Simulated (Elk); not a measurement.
**Does FeBiO3 carry moments in Elk?**

Aim: find out whether FeBiO3 carries moments when they start parallel, and what they gain.

Method: LDA (Perdew-Wang); all-electron APW+lo, Dirac cores, scalar-relativistic bands, in Elk 11.2.3 (patched build).

## (1) Starting point

The structure is trigonal, space group R-3m (No. 166). The conventional cell has a = 5.569 Å, b = 5.569 Å, c = 6.893 Å, α = 90.00°, β = 90.00°, γ = 120.00°. Nearest to Fe lie 6 O at 1.98 Å. Nearest to Bi lie 12 O at 2.78 to 2.80 Å. Nearest to O lie 2 Fe at 1.98 Å and 4 Bi at 2.78 to 2.80 Å. Farther neighbours and most contacts between anions are not listed.

## (2) Order 1, typed as ferro +

The parallel start comes first: it fits the smallest cell, keeps the most symmetry and shows whether parallel moments form.

The last three numbers of an atom's line are a seed field in its sphere. It points against the wanted moment and shrinks by the factor reducebf each loop.

elk.in

```
tasks
  0

xctype
  3

rgkmax
  7.0

nempty
  14

swidth
  0.002

reducebf
  0.6

epsengy
  1e-05

maxscl
  100

lmaxi
  3

spinpol
  .true.

sppath
  './'

avec
  5.26234754714 3.03821777294 4.34176313447
  -5.26234754714 3.03821777294 4.34176313447
  0.00000000000 -6.07643554569 4.34176313447

atoms
  3
  'Fe.in'
  1
  0.5000000000 0.5000000000 0.5000000000   0.000000 0.000000 -0.400000
  'Bi.in'
  1
  0.0000000000 0.0000000000 0.0000000000   0.000000 0.000000 0.000000
  'O.in'
  3
  0.0000000000 0.5000000000 0.5000000000   0.000000 0.000000 0.000000
  0.5000000000 0.0000000000 0.5000000000   0.000000 0.000000 0.000000
  0.5000000000 0.5000000000 0.0000000000   0.000000 0.000000 0.000000

ngridk
  6 6 6
```

On the command line:

```console
$ OMP_NUM_THREADS=2 elk
```

Numbers of over 12 decimals in the logs are rounded to 6 here.

The program printed:

```text
Warning(gndstate): the lowest level lies among the core levels :   -2.993103645      -2.897597060
 is it the species file's wish, or a core state in the basis a second time?
Warning(gndstate): core states of species 2 leak from the muffin-tin :   0.6418162913E-03

--- INFO.OUT ---
┌─────────────────────────┐
│ Elk code version 11.2.3 │
└─────────────────────────┘

All units are atomic (Hartree, Bohr, etc.)

┌─────────────────────────────────────────────────┐
│ Ground-state run starting from atomic densities │
└─────────────────────────────────────────────────┘

Lattice vectors :
   5.262347547       3.038217773       4.341763134
  -5.262347547       3.038217773       4.341763134
   0.000000000      -6.076435546       4.341763134

Reciprocal lattice vectors :
  0.5969945211      0.3446749474      0.4823835473
 -0.5969945211      0.3446749474      0.4823835473
  0.1067716543E-16 -0.6893498949      0.4823835473

Unit cell volume      :    416.5007659
Brillouin zone volume :   0.5955576406

Muffin-tin inner radius fraction :   0.1000000000E-01

Nuclei treated as point charges

Species : 1 (Fe)
 parameters loaded from : Fe.in
 name : iron
 nuclear charge    :   -26.00000000
 electronic charge :    26.00000000
 atomic mass :    101799.2075
 muffin-tin radius :    2.105199327
 number of radial points in muffin-tin :    497
 inner part over the whole radius :   0.9815883058E-02
 number on inner part of muffin-tin    :    349
 approximate nuclear radius :   0.7160107270E-04
 number of mesh points to nuclear radius :    168
 atomic positions (lattice), magnetic fields (Cartesian) :
  1 :   0.00000000  0.00000000  0.00000000    0.00000000  0.00000000 -0.40000000

Species : 2 (Bi)
 parameters loaded from : Bi.in
 name : bismuth
 nuclear charge    :   -83.00000000
 electronic charge :    83.00000000
 atomic mass :    380947.9285
 muffin-tin radius :    2.800000000
 number of radial points in muffin-tin :    697
 inner part over the whole radius :   0.9976520004E-02
 number on inner part of muffin-tin    :    501
 approximate nuclear radius :   0.1052171418E-03
 number of mesh points to nuclear radius :    264
 atomic positions (lattice), magnetic fields (Cartesian) :
  1 :   0.50000000  0.50000000  0.50000000    0.00000000  0.00000000  0.00000000

Species : 3 (O)
 parameters loaded from : O.in
 name : oxygen
 nuclear charge    :   -8.000000000
 electronic charge :    8.000000000
 atomic mass :    29165.12205
 muffin-tin radius :    1.578899495
 number of radial points in muffin-tin :    297
 inner part over the whole radius :   0.9633963663E-02
 number on inner part of muffin-tin    :    203
 approximate nuclear radius :   0.5115538663E-04
 number of mesh points to nuclear radius :     88
 atomic positions (lattice), magnetic fields (Cartesian) :
  1 :   0.50000000  0.00000000  0.00000000    0.00000000  0.00000000  0.00000000
  2 :   0.00000000  0.50000000  0.00000000    0.00000000  0.00000000  0.00000000
  3 :   0.00000000  0.00000000  0.50000000    0.00000000  0.00000000  0.00000000

Total number of atoms per unit cell :    5
Total muffin-tin volume :    180.4957451
 ratio of muffin-tin to unit cell volume :   0.4333623366

Spin treatment :
 spin-polarised
 global magnetic field (Cartesian) :    0.000000000       0.000000000       0.000000000
 collinear magnetisation in z-direction

Number of Bravais lattice symmetries :   12
Number of crystal symmetries         :   12
Crystal has inversion symmetry
Real symmetric eigensolver will be used

k-point grid :      6     6     6
k-point offset :    0.000000000       0.000000000       0.000000000
k-point set is reduced with full crystal symmetry group
Total number of k-points :       32

Muffin-tin radius times maximum |G+k| :    7.000000000
 using average radius
Maximum |G+k| for APW functions       :    3.629990763
Maximum (1/2)|G+k|²                   :    6.588416470
Maximum |G| for potential and density :    12.00000000
Constant for pseudocharge density :    8
 order of it for each species :   15  15  15
 order of it for pair densities of each species (exact exchange by exxq0 0: 15) :   12  15   5
Radial integration step length :    1

G-vector grid sizes :     30    30    30
Number of G-vectors :    12131

Maximum angular momentum used for
 APW functions            :    8
 outer part of muffin-tin :    6
 inner part of muffin-tin :    3

Total nuclear charge    :   -133.0000000
Total core charge       :    84.00000000
Total valence charge    :    49.00000000
Total excess charge     :    0.000000000
Total electronic charge :    133.0000000

Effective Wigner radius, rₛ :   0.9075944916

Number of empty states         :     70
Total number of valence states :    190
Total number of core states    :     84

Third-order local-orbitals added for an l without core states : T
Total number of local-orbitals :     62

Exchange-correlation functional :      3     0     0
 Perdew-Wang/Ceperley-Alder, Phys. Rev. B 45, 13244 (1992)
 gradient requirement :    0
 local density approximation (LDA)

Smearing type :    3
 Fermi-Dirac
Smearing width :   0.2000000000E-02
Effective electronic temperature (K) :    631.5500496

Mixing type :    3
 Broyden mixing, J. Phys. A: Math. Gen. 17, L317 (1984)

Kohn-Sham potential initialised from atomic data

┌──────────────────────────────┐
│ Self-consistent loop started │
└──────────────────────────────┘

┌─────────────────┐
│ Loop number : 1 │
└─────────────────┘

Energies :
 Fermi                       :     0.104441
 sum of occupied eigenvalues :     -14226.139707898
 electron kinetic            :      26732.252292148
 core electron kinetic       :      26394.726470452
 Coulomb                     :     -49332.695088965
 Coulomb potential           :     -40346.871724505
 nuclear-nuclear             :     -1883.6358621537
 electron-nuclear            :     -54584.526228846
 Hartree                     :      7135.4670020343
 Madelung                    :     -29159.259226713
 xc potential                :     -611.35297671118
 xc effective B-field        :    -0.198472
 external B-field            :      0.000000
 exchange                    :     -452.63852684196
 correlation                 :     -12.664800369139
 electron entropic           :    -0.60192897677942E-03
 total energy                :     -23065.746725958
 (external B-field energy excluded from total)

Density of states at Fermi energy :    40.28326479
 (states/Hartree/unit cell)

Estimated indirect band gap :   0.6477804528E-02
 from k-point 7 to k-point 16
Estimated direct band gap   :   0.1091089893E-01
 at k-point 16

Charges :
 core                        :    84.00000000
 valence                     :    49.00000000
[...]
atom 3                    :   0.7734576965E-01
 total in muffin-tins        :    3.426500450
 total moment                :    3.573132442

┌─────────────────┐
│ Loop number : 2 │
└─────────────────┘

Energies :
 Fermi                       :     0.105474
 sum of occupied eigenvalues :     -14226.180889848
 electron kinetic            :      26732.091434334
 core electron kinetic       :      26394.662118022
 Coulomb                     :     -49332.834617149
 Coulomb potential           :     -40346.535818775
 nuclear-nuclear             :     -1883.6358621537
 electron-nuclear            :     -54585.135025118
 Hartree                     :      7135.9362701225
 Madelung                    :     -29159.566707761
 xc potential                :     -611.57075176243
 xc effective B-field        :    -0.197160
 external B-field            :      0.000000
 exchange                    :     -452.62870800564
 correlation                 :     -12.664321111441
 electron entropic           :    -0.59568946087261E-03
 total energy                :     -23066.036807622
 (external B-field energy excluded from total)

Density of states at Fermi energy :    39.57143391
 (states/Hartree/unit cell)

Estimated indirect band gap :   0.2924176195E-02
 from k-point 18 to k-point 7
Estimated direct band gap   :   0.1009351106E-01
 at k-point 7

Charges :
 core                        :    84.00000000
 valence                     :    49.00000000
 interstitial                :    6.484520559
 muffin-tins (core leakage)
  species : 1 (Fe)
   atom 1                    :    23.89620592     ( -0.3494065837E-05)
  species : 2 (Bi)
   atom 1                    :    80.05939094     (  0.7006481407E-03)
  species : 3 (O)
   atom 1                    :    7.519960860     ( -0.4211066292E-05)
   atom 2                    :    7.519960860     ( -0.4211066292E-05)
   atom 3                    :    7.519960860     ( -0.4211066292E-05)
 total in muffin-tins        :    126.5154794
 total calculated charge     :    132.9958319
 total charge                :    133.0000000
 error                       :   0.4168117745E-02

Moments :
 interstitial                :   0.1458522324
 muffin-tins
  species : 1 (Fe)
   atom 1                    :    3.170653443
  species : 2 (Bi)
   atom 1                    :   0.1354084330E-01
  species : 3 (O)
   atom 1                    :   0.7819977379E-01
   atom 2                    :   0.7819977379E-01
   atom 3                    :   0.7819977379E-01
 total in muffin-tins        :    3.418793608
 total moment                :    3.564645840

RMS change in Kohn-Sham potential (target) :   0.2969430686     (  0.1000000000E-05)
Absolute change in total energy (target)   :   0.2900816640     (  0.1000000000E-04)

[... loops 3 to 20 left out ...]

┌──────────────────┐
│ Loop number : 21 │
└──────────────────┘

Energies :
 Fermi                       :     0.276688
 sum of occupied eigenvalues :     -14215.234601986
 electron kinetic            :      26735.166486297
 core electron kinetic       :      26395.691539157
 Coulomb                     :     -49335.362386095
 Coulomb potential           :     -40333.686716093
 nuclear-nuclear             :     -1883.6358621537
 electron-nuclear            :     -54602.940233202
 Hartree                     :      7151.2137092608
 Madelung                    :     -29168.519028048
 xc potential                :     -616.55702182336
 xc effective B-field        :    -0.157350
 external B-field            :      0.000000
 exchange                    :     -452.17075311664
 correlation                 :     -12.643567301155
 electron entropic           :    -0.79536632891018E-03
 total energy                :     -23065.011015581
 (external B-field energy excluded from total)

Density of states at Fermi energy :    58.06144287
 (states/Hartree/unit cell)

Estimated indirect band gap :   0.2041500278E-02
 from k-point 19 to k-point 4
Estimated direct band gap   :   0.9340228820E-02
 at k-point 19

Charges :
 core                        :    84.00000000
 valence                     :    49.00000000
 interstitial                :    7.135731737
 muffin-tins (core leakage)
  species : 1 (Fe)
   atom 1                    :    24.24054123     ( -0.3494066769E-05)
  species : 2 (Bi)
   atom 1                    :    80.68798732     (  0.6418162973E-03)
  species : 3 (O)
   atom 1                    :    6.978579904     ( -0.4209608765E-05)
   atom 2                    :    6.978579904     ( -0.4209608765E-05)
   atom 3                    :    6.978579904     ( -0.4209608765E-05)
 total in muffin-tins        :    125.8642683
 total calculated charge     :    132.9961316
 total charge                :    133.0000000
 error                       :   0.3868415722E-02

Moments :
 interstitial                :   0.1030071401
 muffin-tins
  species : 1 (Fe)
   atom 1                    :    2.831608677
  species : 2 (Bi)
   atom 1                    :  -0.1170699903E-02
  species : 3 (O)
   atom 1                    :   0.8453671824E-01
   atom 2                    :   0.8453671824E-01
   atom 3                    :   0.8453671824E-01
 total in muffin-tins        :    3.084048132
 total moment                :    3.187055272

RMS change in Kohn-Sham potential (target) :   0.1465659167E-06 (  0.1000000000E-05)
Absolute change in total energy (target)   :   0.5792597221E-05 (  0.1000000000E-04)

Convergence targets achieved

┌──────────────────┐
│ Loop number : 22 │
└──────────────────┘

Energies :
 Fermi                       :     0.276688
 sum of occupied eigenvalues :     -14215.234599005
 electron kinetic            :      26735.166486654
 core electron kinetic       :      26395.691541801
 Coulomb                     :     -49335.362383658
 Coulomb potential           :     -40333.686719746
 nuclear-nuclear             :     -1883.6358621537
 electron-nuclear            :     -54602.940224553
 Hartree                     :      7151.2137030491
 Madelung                    :     -29168.519023785
 xc potential                :     -616.55701538600
 xc effective B-field        :    -0.157350
 external B-field            :      0.000000
 exchange                    :     -452.17075312578
 correlation                 :     -12.643567265732
 electron entropic           :    -0.79536992048424E-03
 total energy                :     -23065.011012765
 (external B-field energy excluded from total)

Density of states at Fermi energy :    58.06189274
 (states/Hartree/unit cell)

Estimated indirect band gap :   0.2041356801E-02
 from k-point 19 to k-point 4
Estimated direct band gap   :   0.9340260871E-02
 at k-point 19

Charges :
 core                        :    84.00000000
 valence                     :    49.00000000
 interstitial                :    7.135731809
 muffin-tins (core leakage)
  species : 1 (Fe)
   atom 1                    :    24.24054053     ( -0.3494066744E-05)
  species : 2 (Bi)
   atom 1                    :    80.68798738     (  0.6418162913E-03)
  species : 3 (O)
   atom 1                    :    6.978580094     ( -0.4209608927E-05)
   atom 2                    :    6.978580094     ( -0.4209608927E-05)
   atom 3                    :    6.978580094     ( -0.4209608927E-05)
 total in muffin-tins        :    125.8642682
 total calculated charge     :    132.9961316
 total charge                :    133.0000000
 error                       :   0.3868415744E-02

Moments :
 interstitial                :   0.1030061465
 muffin-tins
  species : 1 (Fe)
   atom 1                    :    2.831611954
  species : 2 (Bi)
   atom 1                    :  -0.1171126044E-02
  species : 3 (O)
   atom 1                    :   0.8453757545E-01
   atom 2                    :   0.8453757545E-01
   atom 3                    :   0.8453757545E-01
 total in muffin-tins        :    3.084053555
 total moment                :    3.187059701

┌──────────────────────────────┐
│ Self-consistent loop stopped │
└──────────────────────────────┘

Warning : the lowest level lies among the core levels :   -2.993103645      -2.897597060

Warning : core states of species 2 leak from the muffin-tin :   0.6418162913E-03

Wrote STATE.OUT
```

The job ended after 3.6 min (2 threads of Arm Neoverse V2, shared host; peak memory 0.22 GiB).

Spin moment in the muffin-tin sphere by atom:

| atom | spin moment in the muffin-tin sphere (μB) |
| --- | --- |
| Fe1 | 2.83 |
| Bi2 | 0.00 |
| O3 | 0.08 |
| O4 | 0.08 |
| O5 | 0.08 |

Read from the output:

- density of states at the Fermi level: 2.134 states/eV/cell
- moment between the spheres: 0.1030 μB
- magnetization: 3.187 μB
- final state: ferromagnetic

After 22 cycles the largest moment stands at 2.83 μB.

(Part 1 of 2 ends here.)

[Logs and program files are shortened in this print: banners, set-up blocks, solver, clock and traceback lines can be left out without a mark of their own.]

[Logs are printed without paths, hosts, clocks, repeated set-up lines and the standing remarks that a program may print on its own settings, such as how far it seeks lower states.]

[Hosts, paths, dates, database ids (printed as entryN), source tags and the programs' standing remarks are cut or masked in the printed files.]

[Where a cell is said to come from a database of computed structures, the database is the Materials Project.]
